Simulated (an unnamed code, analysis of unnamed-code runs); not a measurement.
# MgB2C2 (Pnnm): V_C, q = 0, part 2 of 2

One charge state (0) of a vacancy in MgB2C2 (Pnnm), run in a cell of 60 host atoms with 1 C taken out.

unnamed code; plane-wave PAW DFT, PBEsol; relaxation and single points of a defect supercell.

So far: Starting point; Relaxation, PBEsol.

## 3. Single point on the relaxed structure

Level of this step: plane-wave PAW DFT, PBEsol; single point of a neutral defect supercell on the structure relaxed with PBEsol; PAW set soft_1 (unnamed code).

This run also reports how far each state near the gap is spread.

q0.point/input.yaml

```yaml
crystal:
  checkpoint: "../q0.relax_smeared.run"
  host: checkpoint
basis:
  ecutwfc: 420
  xc_grid: 2
hamiltonian:
  xc: pbesol
  pseudopotentials: { kind: paw, paw: { folder: soft_1 }, xc_functional: pbe }
kpoints:
  mp_grid: { grid: [1, 1, 1] }
scf:
  occupations: { method: fermi_dirac, width: 0.01 }
  max_iter: 60
output:
  forces: true
  eigenvalues: true
  charged_corrections:
    epsilon: [10.49, 6.47, 9.36]
    static_epsilon: [15.97, 10.3, 13.23]
    defect_position: [0.502565, 0.718251, 0.5]
  eigenstates: { localisation: true }
  populations: true
  band_densities: [{ bands: [v1, v1] }, { bands: [c1, c1] }]
  write_density: true
  write_potential: true
  volumetric_format: npy
checkpoint:
  read: "../q0.relax_smeared.run"
  write: "../q0.point.run"
  compress: false
  write_wavefunctions: false
  write_every: 100000
```

On the command line:

```sh
> dft run input.yaml --threads 4 --pin off --max-ram 7536MiB --backend cpu --events-out ev --progress --plain --runs-dir out
```

Numbers of over 12 decimals in the logs are rounded to 6 here.

The program printed:

```text
[...]
crystal.checkpoint: the structure is that of <dir>, a `relax` run, at its step 9: its result, under pbesol at a charge of 0 e; 59 atoms read, 0 with a starting moment; crystal.structure_sha256 for this input is
[...]
Crystal: 59 atoms, lattice volume = 549.435 Å³
Basis set: ecut = 420 eV, 10723 PW (Γ), exchange–correlation on 120×120×120 points (8 copies of the dense FFT grid, shifted against one another)
Bands: 201, of which v1, the nominal top of the filled ones, is band 142 counted from 1 (141 counted from 0)
Symmetry: 1 space group operations
[...]
k-points: 1
[...]
SCF iter   1: F=—  HF=-32287.903260 eV  |F-HF|=—  |Δ(HF+E_count)|=         —  Δρ=2.19e-6  dr2=3.15e-8  ethr=3.51e-11  ⟨swp⟩=4.0  Hψ=481  notcnv=0
[...]
SCF iter   2: F=-32287.903260 eV  HF=-32287.903260 eV  |F-HF|=1.60e-9  |Δ(HF+E_count)|=  4.66e-10  Δρ=1.21e-6  dr2=7.32e-9  ethr=1.11e-11  ⟨swp⟩=8.0  Hψ=968  notcnv=0
SCF 1 converged in 2 iterations: F = -32287.903260 eV  dr2 = 7.32e-9
[...]
SCF converged after 2 iterations
Free energy (F): -32287.903260 eV
[...]
Internal energy: -32287.903260 eV  (E = F + TS)
E sigma→0 (E₀):  -32287.903260 eV
Fermi energy:    8.921164 eV
[...]
--- Forces (eV/Å), atoms counted from 1 ---
  atom   1  Mg    -0.00157382    -0.00022478     0.00064388
  atom   2  Mg    -0.00028444     0.00019314     0.00011797
  [... 19 atoms left out ...]
  atom  22  Mg    -0.00242174    -0.00025500    -0.00042344
  [... 1 atom left out ...]
  atom  24  Mg    -0.00220101     0.00165263    -0.00082132
  [... 3 atoms left out ...]
  atom  28  B      0.00644924     0.00036647    -0.00300090
  atom  29  B      0.00201467    -0.00095828     0.00412715
  [... 8 atoms left out ...]
  atom  38  C     -0.00132237     0.00097056     0.00037086
  atom  39  C     -0.00232833    -0.00113632    -0.00081514
  [... 3 atoms left out ...]
  atom  43  Mg    -0.00142785     0.00195024     0.00128657
  [... 4 atoms left out ...]
  atom  48  B     -0.00365934    -0.00339905     0.00834080
  [... 9 atoms left out ...]
  atom  58  C      0.00186556     0.00139861    -0.00414464
  atom  59  C     -0.00528723     0.00105209     0.00041495
  max |Σ_I F_I| component: 3.43e-5 eV/Å
--- Band table (eV) ---
[...]
--- Löwdin populations: 59 sites ---
  site symbol       q [e]
     0     Mg      8.3194
     1     Mg      8.3152
  [... 19 atoms left out ...]
    21     Mg      8.3487
  [... 1 atom left out ...]
    23     Mg      8.3743
  [... 3 atoms left out ...]
    27      B      3.4672
    28      B      3.2665
  [... 8 atoms left out ...]
    37      C      4.5789
    38      C      4.5867
  [... 3 atoms left out ...]
    42     Mg      8.3740
  [... 4 atoms left out ...]
    47      B      3.2739
  [... 9 atoms left out ...]
    57      C      4.5785
    58      C      4.5865
  spilling = 0.005365 (of n_electrons = 284.000000)
--- Band densities, each state counted as filled ---
  window                                       electrons  max residual (eV)  cut levels
  bands: [v1, v1]                               2.000000             2.1e-9           0
  bands: [c1, c1]                               2.000000             2.0e-5           0
```

Elapsed: 1.9 s, on 4 threads of Arm Neoverse V2, shared host; peak memory 0.64 GiB; 6.7 s of CPU time.

From eigenstates.tsv, first k-point; energies on the run's zero. The participation number counts the atoms that a state is spread over, of 59; bands count from 0.

```tsv
spin	band	energy (eV)	occupation	participation	largest share on	share
both	136	6.798	2.00	31.5	C36	0.05
both	137	6.860	2.00	29.1	C52	0.06
both	138	6.951	2.00	22.7	C34	0.14
both	139	7.457	2.00	23.3	C36	0.05
both	140	7.511	2.00	44.1	C17	0.04
both	141	8.480	2.00	24.8	B28	0.13
both	142	9.363	0.00	41.9	B29	0.06
both	143	9.392	0.00	31.5	B48	0.06
both	144	9.575	0.00	25.0	B9	0.13
both	145	10.310	0.00	8.6	B29	0.23
both	146	10.335	0.00	30.2	B6	0.06
```

Under PBEsol at the zone centre alone, the highest filled state is spread over 25 of 59 atoms, and the lowest empty one, 0.88 eV above it, is spread over 42 of 59 atoms.

Valence electrons by atom (Löwdin), nearest atoms first, with the excess over far atoms of the same element, which can also hold differences between inequivalent host sites (the log counts sites from 0):

```tsv
atom	distance from the centre (Å)	electrons	excess
B28	1.47	3.467	0.290
B48	1.65	3.274	0.096
B29	1.66	3.266	0.089
Mg22	2.26	8.349	0.030
Mg24	2.33	8.374	0.056
Mg43	2.33	8.374	0.056
C58	2.65	4.578	-0.030
C38	2.65	4.579	-0.029
```

Smooth density of the highest filled band in the ab plane at fractional z = 0.500, through the centre, with atoms of Mg and B and C within 0.45 Å of it.

Ten even steps from '_' (-0.01 Å⁻³) to '@' (0.14 Å⁻³), each cell a mean:
```
______________________..______________....______
____________________________......____..________
______________________......::..........________
..____________________..::::--::::::......______
..______________________..--------::......______
________________..______..::======--....________
______________........____..--****==::..________
______________....::....____::##@@##--..________
______________....::::::....__--@@%%==..________
______________..::::------::::::----::..________
______________..::::----==----==++::____________
______________..::::::------------::..__________
______________........::::::::::::..____________
__________......________..........______________
__________....::::..____________________________
..__________....::::::..______________________..
--....__________....::::..____________________::
==--..________________________________________..
--::..____________________________________..::--
++..______________________________________..::++
--..______________________________________....--
....______________________________________......
..__________________________________________....
____________________________________......______
```
Columns run along a (8.5 Å), rows up along b (8.5 Å). Atoms in or near the plane, at fractional coordinates: Mg at (0.00, 0.51), Mg at (0.51, 0.98), B at (0.31, 0.43), B at (0.80, 0.92), B at (0.19, 0.07), B at (0.68, 0.60), C at (0.01, 0.22), C at (0.49, 0.28), C at (0.00, 0.78).

Smooth density of the lowest empty band in the ab plane at fractional z = 0.500, through the centre, with atoms of Mg and B and C within 0.45 Å of it.

Ten steps, logarithmic in the rise over the least value, from '0' (0.000 Å⁻³) to '9' (0.075 Å⁻³), each cell a mean:
```
456777631001211113674222
134555411110101112354332
411222123321000123578776
631011245542100123578889
731112345654100123456678
762123345654100122333334
874112344543123123332125
664111223321256424432124
553100111112468856642124
432111222224579987753112
311113554344678985653222
321014676444567874343123
221112676433456653132122
320123465221123331121134
431134688765311111221145
531134578888631112232145
421234556678731222332135
423454444436751122333125
466666543126874112222113
467887642025664111111100
135899752124553100001111
444588752113432111222233
566787432011221113444344
567899620012110014665444
```
Columns run along a (8.5 Å), rows up along b (8.5 Å). Atoms in or near the plane, at fractional coordinates: Mg at (0.00, 0.51), Mg at (0.51, 0.98), B at (0.31, 0.43), B at (0.80, 0.92), B at (0.19, 0.07), B at (0.68, 0.60), C at (0.01, 0.22), C at (0.49, 0.28), C at (0.00, 0.78).

Valence density in the ab plane at fractional z = 0.500, through the centre, with atoms of Mg and B and C within 0.45 Å of it. It is the smooth field of the valence electrons, not physical close to the nuclei.

Values in e/Å³, 13 rows by 16 columns, each cell a mean:
```
 0  0  0  0  0  0  0  4 16  4  0  0  1  1  0  0
 1  0  0  0  0  0  0  0  0  0  0  0  0  1  1  1
 1  1  0  0  0  0  0  0  0  0  0  0  0  0  1  2
 1  1  0  0  0  0  0  0  0  0  0  0  0  0  0  1
 0  0  0  0  0  0  0  0  0  0  0  0  0  0  0  0
 5  0  0  0  0  0  0  0  0  0  0  1  1  0  1  7
16  2  0  0  1  0  0  0  0  0  0  0  0  0  0  9
 1  0  0  0  0  1  1  1  0  0  0  0  0  0  0  0
 0  0  0  0  0  1  1  1  1  0  0  0  0  0  0  1
 1  1  0  0  0  0  1  1  2  1  0  0  0  0  1  1
 2  1  1  0  0  0  0  0  1  1  0  0  0  0  0  1
 1  1  1  0  0  0  0  0  0  0  0  0  0  0  0  0
 0  0  0  1  1  0  0  6  9  1  0  0  0  0  0  0
```
Columns run along a (8.5 Å), rows up along b (8.5 Å). Atoms in or near the plane, at fractional coordinates: Mg at (0.00, 0.51), Mg at (0.51, 0.98), B at (0.31, 0.43), B at (0.80, 0.92), B at (0.19, 0.07), B at (0.68, 0.60), C at (0.01, 0.22), C at (0.49, 0.28), C at (0.00, 0.78).

From the caveats of place-levels on the PBEsol run of this state at the zone centre alone, each cut to its opening words:

- charge 0: its only k-point is the zone centre, where a defect's energies can be off by tenths of an eV or more
- charge 0: its alignment with the host at atomic sites is doubtful: the mean over the far sites moves by -0.0978 eV from their farther parts to their nearer, more than [...]
- charge 0: the far atoms show a dipole or second moment of the defect's charge, for which the correction takes or leaves out 0.208 eV: further moments aren't read, and [...]
- charge 0: its displacements don't fall off away from the defect: farther atoms stand 0.033 Å off the host's places

## 4. Outcome

```
charge                                                                 : 0
total moment                                                           : none, the run has no spin polarisation
energy gained in the first finished relaxation of this state as set up : 1.98 eV, from the randomly displaced start
largest displacement from the ideal sites                              : 0.17 Å
atoms nearest to the centre                                            : B 1.47, B 1.65, B 1.66, Mg 2.26, Mg 2.33, Mg 2.33 Å
highest filled state at the first k-point                              : spread over 25 of 59 atoms
lowest empty state at the first k-point                                : 0.88 eV above it, spread over 42 of 59 atoms
```

What this shows: At charge 0 the cell relaxes by 1.98 eV from its start (a figure that depends in part on that start) in its first finished relaxation; after the last one (PBEsol) atoms stand up to 0.17 Å from the ideal sites; at the first k-point the highest filled state is spread over 25 of 59 atoms and the lowest empty one lies 0.88 eV above it. place-levels (PBEsol) holds charge 0 at 0 μB (lowest) and 2 μB (0.58 eV over the lowest), and puts (+1/0) at 0.51 eV above the valence top, with a gap of 1.25 eV. The energy fell by 1.984 eV from the randomly displaced start; against the sites as typed, Mg22 ends farthest off, by 0.17 Å, once the mean shift is taken out. What this leaves open: sampling at the zone centre alone can move energies of charged and open-shell states by tenths of an eV or more in cells of this size; the images are only 8.3 Å apart; PBEsol makes the gap too small and tends to spread out bound carriers.

[Logs are printed without paths, hosts, clocks, repeated set-up lines and the standing remarks that a program may print on its own settings, such as how far it seeks lower states.]

[Hosts, paths, dates, database ids (printed as entryN), source tags and the programs' standing remarks are cut or masked in the printed files.]

[A defect's name tells the site on which it was built; relaxed atoms can leave that site.]

[For some hosts the program warned that the k-mesh of the response run may be too coarse for force constants and the static dielectric constant; such warnings are not shown here.]
